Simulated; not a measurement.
**GaN (P6_3mc): V_Ga, q = −2**

Wanted: the geometry of V_Ga at charge −2 in GaN (P6_3mc), and the states that it brings. We take a cell of 72 host atoms with 1 Ga taken out.

Program: an electronic-structure code. Level of theory: plane-wave PAW DFT, r2SCAN and HSE06; relaxation and single points of a defect supercell at fixed charge in a uniform background. Results are calculated unless marked as measured.

### Step 1. Set-up

The cell holds 71 atoms: 35 Ga and 36 N. Cell: a = 9.550 Å, b = 9.550 Å, c = 10.368 Å, α = 90.0°, β = 90.0°, γ = 120.0°. It derives from GaN (space group P6_3mc). Nearest the centre at fractional (0.444, 0.556, 0.500): N11 at 1.95 Å, N42 at 1.95 Å, N34 at 1.95 Å, N39 at 1.95 Å, Ga13 at 3.18 Å, Ga44 at 3.18 Å, Ga36 at 3.18 Å, Ga9 at 3.18 Å. The cell carries charge −2.

As a file:

```xyz
71
Lattice="9.5498 0.0000 0.0000 -4.7749 8.2704 0.0000 0.0000 0.0000 10.3677" Properties=species:S:1:pos:R:3 pbc="T T T"
Ga    1.5916    0.9189    2.5873
Ga    0.0000    1.8378    5.1792
N     1.5916    0.9189    4.5405
N     0.0000    1.8378    1.9486
Ga    1.5916    0.9189    7.7711
Ga    0.0000    1.8378   10.3630
N     1.5916    0.9189    9.7243
N     0.0000    1.8378    7.1324
Ga    0.0000    3.6757    2.5873
Ga   -1.5917    4.5947    5.1792
N     0.0000    3.6757    4.5405
N    -1.5917    4.5947    1.9486
Ga    0.0000    3.6757    7.7711
Ga   -1.5917    4.5947   10.3630
N     0.0000    3.6757    9.7243
N    -1.5917    4.5947    7.1324
Ga   -1.5917    6.4325    2.5873
Ga   -3.1833    7.3515    5.1792
N    -1.5917    6.4325    4.5405
N    -3.1833    7.3515    1.9486
Ga   -1.5917    6.4325    7.7711
Ga   -3.1833    7.3515   10.3630
N    -1.5917    6.4325    9.7243
N    -3.1833    7.3515    7.1324
Ga    4.7750    0.9189    2.5873
Ga    3.1832    1.8378    5.1792
N     4.7750    0.9189    4.5405
N     3.1832    1.8378    1.9486
Ga    4.7750    0.9189    7.7711
Ga    3.1832    1.8378   10.3630
N     4.7750    0.9189    9.7243
N     3.1832    1.8378    7.1324
Ga    3.1833    3.6757    2.5873
N     3.1833    3.6757    4.5405
N     1.5916    4.5947    1.9486
Ga    3.1833    3.6757    7.7711
Ga    1.5916    4.5947   10.3630
N     3.1833    3.6757    9.7243
N     1.5916    4.5947    7.1324
Ga    1.5917    6.4325    2.5873
Ga    0.0000    7.3515    5.1792
N     1.5917    6.4325    4.5405
N     0.0000    7.3515    1.9486
Ga    1.5917    6.4325    7.7711
Ga    0.0000    7.3515   10.3630
N     1.5917    6.4325    9.7243
N     0.0000    7.3515    7.1324
Ga    7.9582    0.9189    2.5873
Ga    6.3666    1.8378    5.1792
N     7.9582    0.9189    4.5405
N     6.3666    1.8378    1.9486
Ga    7.9582    0.9189    7.7711
Ga    6.3666    1.8378   10.3630
N     7.9582    0.9189    9.7243
N     6.3666    1.8378    7.1324
Ga    6.3666    3.6757    2.5873
Ga    4.7749    4.5947    5.1792
N     6.3666    3.6757    4.5405
N     4.7749    4.5947    1.9486
Ga    6.3666    3.6757    7.7711
Ga    4.7749    4.5947   10.3630
N     6.3666    3.6757    9.7243
N     4.7749    4.5947    7.1324
Ga    4.7749    6.4325    2.5873
Ga    3.1833    7.3515    5.1792
N     4.7749    6.4325    4.5405
N     3.1833    7.3515    1.9486
Ga    4.7749    6.4325    7.7711
Ga    3.1833    7.3515   10.3630
N     4.7749    6.4325    9.7243
N     3.1833    7.3515    7.1324
```

The host's dielectric constants go in as inputs: (5.83, 5.83, 6.02) for the electrons alone, (10.10, 10.10, 11.19) with the ions, computed on the host (DFPT, PBEsol).

The cell's shortest repeat is 9.5 Å.

The run is spin-polarised, with the moment locked to 1 μB.

### Step 2. Geometry, r2SCAN

Each atom starts 0.05 Å or so off its site in a random direction: a symmetric start keeps its symmetry, and would miss off-centre moves and Jahn–Teller distortions. Forces are taken at one point at (¼, ¼, ¼). The cell holds 2 electrons more than the neutral one, with a uniform background that keeps it neutral on the whole. The electron count is odd, so at least one spin is unpaired; this run locks the moment at 1 μB.

File qm2_M1.relax/input.yaml:

```yaml
crystal:
  lattice:
    - [3.18327261, 0.0, 0.0]
    - [-1.5916363, 2.75679494, 0.0]
    - [0.0, 0.0, 5.18383173]
  atoms:
    - { symbol: Ga, position: [0.666667, 0.333333, 0.499106] }
    - { symbol: Ga, position: [0.333333, 0.666667, 0.999106] }
    - { symbol: "N", position: [0.666667, 0.333333, 0.875894] }
    - { symbol: "N", position: [0.333333, 0.666667, 0.375894] }
  supercell: [3, 3, 2]
  defects: [{ vacancy: 33 }]
total_charge: -2
basis:
  ecutwfc: 500
  xc_grid: 2
hamiltonian:
  xc: r2scan
  pseudopotentials: { kind: paw, paw: { folder: soft_1 } }
kpoints:
  mp_grid: { grid: [1, 1, 1], shift: [0.25, 0.25, 0.25] }
magnetization:
  spin_polarized: true
  initial_magnetization: 1
  spin_locking: { lock_magnetization: hard }
scf:
  occupations: { method: fixed }
  max_iter: 80
output:
  forces: true
  charged_corrections:
    epsilon: [5.83, 5.83, 6.02]
    static_epsilon: [10.1, 10.1, 11.19]
    defect_position: [0.444444, 0.555556, 0.499553]
relax:
  f_tol: 0.02
  max_steps: 60
  random_displacement: { amplitude: 0.05, seed: 3551 }
checkpoint:
  write: "../qm2_M1.relax.run"
  compress: false
  write_wavefunctions: true
  write_every: 100000
```

Run with:

```console
$ dft run input.yaml --threads 32 --pin off --max-ram 84787MiB --backend cuda --events-out ev --progress --plain --runs-dir out --max-vram 78GiB
```

Numbers of over 12 decimals in the logs are rounded to 6 here.

The log of the run:

```text
[... repeated set-up lines and file paths are left out, and long positions are rounded to six places ...]
Warning: This run holds its total moment fixed (magnetization.spin_locking.lock_magnetization: hard) and mixes its density by anderson or broyden (scf.mixing.algorithm, typed or taken by auto). [...]
Engine: dft, aarch64-unknown-linux-gnu
Pseudopotentials: kind: paw
Pseudopotential: Ga, paw, valence charge 13, recommended cutoff 500 eV (meta_gga), soft_1/Ga.paw
Pseudopotential: N, paw, valence charge 5, recommended cutoff 500 eV (meta_gga), soft_1/N.paw
Functional definition: r2SCAN
  parameter k0 = 0.174
  parameter k1 = 0.065
  parameter a1 = 4.9479
  exchange = r2scan_x(k0 = k0, k1 = k1, a1 = a1)
  correlation = r2scan_c
[...]
Crystal: 71 atoms, lattice volume = 818.845 Å³
Basis set: ecut = 500 eV, 20899 PW (Γ), exchange–correlation on 144×144×160 points (8 copies of the dense FFT grid, shifted against one another)
Bands: 390, of which v1, the nominal top of the filled ones, is band 319 counted from 1 (318 counted from 0)
Symmetry: 1 space group operations
k-points: 1
Non-local potential: Ga, projectors of the file, l = 0: 2, l = 1: 2, l = 2: 3, l = 3: 1
Non-local potential: N, projectors of the file, l = 0: 2, l = 1: 2, l = 2: 1
PAW form: soft (Blöchl's): semilocal exchange-correlation on the pseudo side does not see the compensation charge
PAW frozen core: Ga, regenerated for the run's functional (the file was generated under x = pbe(κ = 0.804, μ = 0.219515), c = pbe(β = 0.066725))
PAW frozen core: N, regenerated for the run's functional (the file was generated under x = pbe(κ = 0.804, μ = 0.219515), c = pbe(β = 0.066725))
PAW one-centre angular grid: Ga, 590 points (default); XC on 160 Gauss nodes
PAW one-centre angular grid: N, 302 points (default); XC on 160 Gauss nodes
Initial density: superposition of atomic densities (chi_scale 0.1, normalization cell, long waves kept (reshape's long-wave potential 0.25 eV rms))
Starting moments: Σ|m| = 1 μB on 71 of 71 sites
Initial wavefunctions: pseudopotential atomic-orbital guess
[...]
Functional: x = r2scan, c = r2scan; τ floored in thin density (d = 2e-4 eV/Å³)
SCF iter   1: F=—  HF=-146543.868952 eV  |Δ(HF+E_count)|=         —  Δρ=5.35e-2 (↑5.24e-2 ↓5.35e-2)  dr2=7.94e1  dr2_τ=2.51e0  dr2_m=2.40e-1  M=1.000 μB ∫|m|=1.078 μB  Hψ=2064
preconditioner: auto → Resta (q_TF=auto, 2.616 Å⁻¹)  ε∞=4.5  [insulator: Δε(μ)=0.217 eV  Ē_g=17.507 eV  n_scr=236 (ndim 8)  ℏωp=32.8 eV  f_vac=0.000  ε∞_Penn≈4.5]
spin=Collinear: Resta preconditioning applied to the charge; magnetization (m = ρ↑ − ρ↓) channel mixes plain (no charge-response kernel on spin).
SCF iter   2: F=—  HF=-146532.447073 eV  |Δ(HF+E_count)|=    1.14e1  Δρ=3.39e-2 (↑3.39e-2 ↓3.36e-2)  dr2=2.82e1  dr2_τ=1.22e-1  dr2_m=4.75e-3  M=1.000 μB ∫|m|=1.223 μB  Hψ=1483  κ⁻¹=1.0e0(r=1)
[...]
SCF iter  17: F=-146531.514890 eV  HF=-146531.514889 eV  |Δ(HF+E_count)|=   2.64e-6  Δρ=9.85e-6 (↑9.85e-6 ↓9.78e-6)  dr2=1.63e-6  dr2_τ=7.69e-9  dr2_m=1.47e-8  M=1.000 μB ∫|m|=1.251 μB  Hψ=1442
SCF 1 converged in 17 iterations: F = -146531.514890 eV  dr2 = 1.63e-6
  greatest PAW one-centre occupation: 0.995 electrons in one spin orbital (limit 2), on the Ga atom at site 25 (counted from 0), in its partial waves of l = 2
relax step   1: F+E_penalty+E_count = -146531.51488959 eV  Δ(F+E_penalty+E_count) = +0.000e0 eV  max|allowed force component| = 2.611e0 eV/Å  Δτ_max = 0.0000 Å  (17 SCF iters, dr2 threshold 1.00e-5 eV, accepted)
[... the SCF cycles and remarks between the steps are left out from here to the last step ...]
relax step   2: F+E_penalty+E_count = -146533.54890529 eV  Δ(F+E_penalty+E_count) = -2.034e0 eV  max|allowed force component| = 1.232e0 eV/Å  Δτ_max = 0.1287 Å  (12 SCF iters, dr2 threshold 1.00e-4 eV, accepted)
relax step   3: F+E_penalty+E_count = -146532.91521392 eV  Δ(F+E_penalty+E_count) = +6.337e-1 eV  max|allowed force component| = 2.335e0 eV/Å  Δτ_max = 0.2000 Å  (16 SCF iters, dr2 threshold 9.48e-5 eV, rejected (line search))
relax step   4: F+E_penalty+E_count = -146534.12222214 eV  Δ(F+E_penalty+E_count) = -5.733e-1 eV  max|allowed force component| = 2.288e-1 eV/Å  Δτ_max = 0.0999 Å  (17 SCF iters, accepted)
relax step   5: F+E_penalty+E_count = -146534.10302792 eV  Δ(F+E_penalty+E_count) = +1.919e-2 eV  max|allowed force component| = 3.949e-1 eV/Å  Δτ_max = 0.0613 Å  (12 SCF iters, dr2 threshold 3.27e-6 eV, rejected (line search))
relax step   6: F+E_penalty+E_count = -146534.13147941 eV  Δ(F+E_penalty+E_count) = -9.257e-3 eV  max|allowed force component| = 3.689e-2 eV/Å  Δτ_max = 0.0197 Å  (15 SCF iters, accepted)
[...]
SCF 7 converged in 11 iterations: F = -146534.131739 eV  dr2 = 5.24e-9
relax step   7: F+E_penalty+E_count = -146534.13173871 eV  Δ(F+E_penalty+E_count) = -2.593e-4 eV  max|allowed force component| = 1.654e-2 eV/Å  Δτ_max = 0.0023 Å  (11 SCF iters, accepted)
[...]
iter 1 solved again at ethr=1.00e-12 eV; its pass at ethr=3.10e-3 eV (dr2=6.02e-9 eV) is discarded
SCF iter   1: F=—  HF=-146534.131739 eV  |Δ(HF+E_count)|=         —  Δρ=5.56e-7 (↑3.40e-7 ↓5.56e-7)  dr2=5.27e-9  dr2_τ=5.96e-11  dr2_m=3.73e-10  M=1.000 μB ∫|m|=1.225 μB  Hψ=2805
[...]
SCF iter   2: F=-146534.131739 eV  HF=-146534.131739 eV  |Δ(HF+E_count)|=   5.18e-9  Δρ=5.13e-7 (↑3.00e-7 ↓5.13e-7)  dr2=6.67e-9  dr2_τ=3.00e-11  dr2_m=1.99e-10  M=1.000 μB ∫|m|=1.225 μB  Hψ=1424
SCF 8 converged in 2 iterations: F = -146534.131739 eV  dr2 = 6.67e-9
[...]
NSCF: frozen V_eff on 1 k-points
the band table was solved once a step of the walk had ended and its energy, with any forces and stress, was formed, with the checks that follow a solve (2808 applications of the Hamiltonian). They found nothing against the state; [...]
SCF converged after 2 iterations
Stability not checked: this state was not tested for a lower state beside it, because the mixer in use, unlike msr1, does not test its closes by its own steps (another_mixer; see scf.mixing.algorithm and scf.lower_state_search)
Magnetization: 1.0000 μB (319.0000 up, 318.0000 down)
Absolute magnetization: 1.2268 μB (∫|ρ↑−ρ↓|, with the PAW one-centre terms)
Spin contamination: 0.0095 ħ² per cell (⟨S²⟩ above its minimum at these occupations)
Per-site moments (μB) at R_I (Å): [(-3.2497708644329805e-5, 0.800131), (0.000379133, 0.768371), (0.00147738, 0.799768), [... 6 left out ...]
Free energy (F): -146534.131739 eV
Harris-Foulkes:  -146534.131739 eV  (|F-HF|=9.31e-10)
Internal energy: -146534.131739 eV  (E = F + TS)
E sigma→0 (E₀):  -146534.131739 eV
Fermi energy:    9.898150 (↑ 9.742006, ↓ 9.898150) eV
--- Per-component energies (eV) ---
  E_band       = -724.077494
  E_kinetic    = 8568.413144
  E_local      = -51482.247277  (includes V_loc(G=0)·N_el)
  E_nonlocal   = -1818.294504
  E_hartree    = 32294.095472
  E_xc         = -4132.552222
  E_vxc        = -5011.515617  (∫ρ·V_xc dr)
  E_paw        = -75079.065981  (= ΣΔE_a)
  E_vpaw       = -15842.906089  (= ΣTr[D̂ρ^β])
  E_aug_tail   = 0.000896  (compensation charges beyond the density's cutoff)
  E_vtau       = 274.281470  (kinetic-family band-sum trace: ∫τ·v_τ [+ j·A + Jᵃ·Aᵃ] dr)
  E_ewald      = -54860.559648
  E_core_change = -23.921620  (= ΣΔE_core)
  E_smearing   = -0.000000  (= −TS)
  E_closure    = 0.000000  (closes the sum)
  E_deformation_potential = -35.449277  (in the stress; not in F)
  Σ components = -146534.131739   (vs F -146534.131739, Δ=0.00e0)
--- Forces (eV/Å), atoms counted from 1 ---
  atom   1  Ga    -0.00144407    -0.00072901     0.00351308
  atom   2  Ga    -0.00145964     0.00173182     0.00219112
  [... 4 atoms left out ...]
  [... 65 more lines of this table ...]
  max |Σ_I F_I| component: 4.99e-3 eV/Å
--- Charged-cell corrections in eV (Makov–Payne, q = -2.000 e, ε = [10.100, 10.100, 11.190]) ---
  F (periodic)     = -146534.131739  (uncorrected; the corrections below are reported, never added to it)
  E_corr1          = +0.839508  (monopole, q²α_M/2ε̄L, of the cell on which ε is isotropic)
  F Makov-Payne    = -146533.292231  (F + E_corr1; no measured alignment; for a localised charge, not one spread in a band: unchecked)
  no potential alignment in this run, which stands beside a crystal: run the host's input off dft write-host-input, and read the two finished runs by dft place-levels (neither reads a slab, a wire or a sheet, whose cell leaves a vacuum)
--- Band table (eV) ---
  k-point 0 ↑: bands = ["-7.5179", "-7.3504", "-7.2392", "-7.2140", "-7.0996", "-6.9714", "-6.9417", "-6.9135", "-6.8774", "-6.8531", [... rest cut ...]
  k-point 0 ↓: bands = ["-7.5102", "-7.3379", "-7.2312", "-7.2012", "-7.0772", "-6.9565", "-6.9358", "-6.9081", "-6.8751", "-6.8449", [... rest cut ...]
--- Relaxed structure (7 steps of the walk, 5 accepted, 0 SCFs on fresh bases) ---
  F+E_penalty+E_count = -146534.13173871 eV   max|allowed force component| = 1.654e-2 eV/Å
  atoms:
    - { symbol: Ga, position: [0.221662, 0.111643, 0.250646] }
    - { symbol: Ga, position: [0.113383, 0.227910, 0.499582] }
    [... 4 atoms left out ...]
  [... 65 more lines of this table ...]
```

Wall time 13 s (1 × NVIDIA GB200 with 32 threads of Arm Neoverse V2, shared host); peak memory 2.4 GiB.

The steps of the relaxation:

| step | energy less that of the first step (eV) | largest force component (eV/Å) |
| --- | --- | --- |
| 1 | 0.0000 | 2.6108 |
| 2 | -2.0340 | 1.2315 |
| 3 | -1.4003 | 2.3348 |
| 4 | -2.6073 | 0.2288 |
| 5 | -2.5881 | 0.3949 |
| 6 | -2.6166 | 0.0369 |
| 7 | -2.6168 | 0.0165 |

Relaxation steps 3, 5 were tried and not accepted.

The atoms that moved most (Å, from the sites as typed, ahead of the random displacement, the mean shift of all atoms taken out):

| atom | dx | dy | dz | length |
| --- | --- | --- | --- | --- |
| N34 | 0.153 | -0.089 | -0.070 | 0.190 |
| N42 | -0.004 | 0.140 | -0.059 | 0.152 |
| N11 | -0.123 | -0.066 | -0.059 | 0.152 |
| N39 | 0.012 | -0.007 | 0.142 | 0.143 |
| Ga13 | 0.044 | 0.021 | -0.035 | 0.060 |
| Ga44 | 0.004 | -0.048 | -0.035 | 0.060 |
| Ga41 | 0.028 | -0.042 | -0.006 | 0.051 |
| Ga10 | 0.050 | -0.003 | -0.005 | 0.050 |

The largest force component ends at 0.0165 eV/Å, within the tolerance of 0.02 eV/Å. The energy fell by 2.62 eV, counted from the randomly displaced start.

Neighbours of the ideal centre at the end:

| atom | distance (Å) |
| --- | --- |
| N42 | 2.095 |
| N11 | 2.100 |
| N39 | 2.101 |
| N34 | 2.128 |
| Ga44 | 3.126 |
| Ga13 | 3.128 |
| Ga40 | 3.136 |
| Ga41 | 3.136 |
| Ga9 | 3.139 |
| Ga65 | 3.140 |
| Ga10 | 3.140 |
| Ga36 | 3.142 |
| Ga2 | 3.145 |
| Ga57 | 3.154 |
| Ga26 | 3.157 |
| Ga33 | 3.165 |

[end of part 1 of 2]

[Logs are printed without paths, hosts, clocks, repeated set-up lines and the standing remarks that a program may print on its own settings, such as how far it seeks lower states.]

[Hosts, paths, dates, database ids (printed as entryN), source tags and the programs' standing remarks are cut or masked in the printed files.]

[A defect's name tells the site on which it was built; relaxed atoms can leave that site.]

[For some hosts the program warned that the k-mesh of the response run may be too coarse for force constants and the static dielectric constant; such warnings are not shown here.]
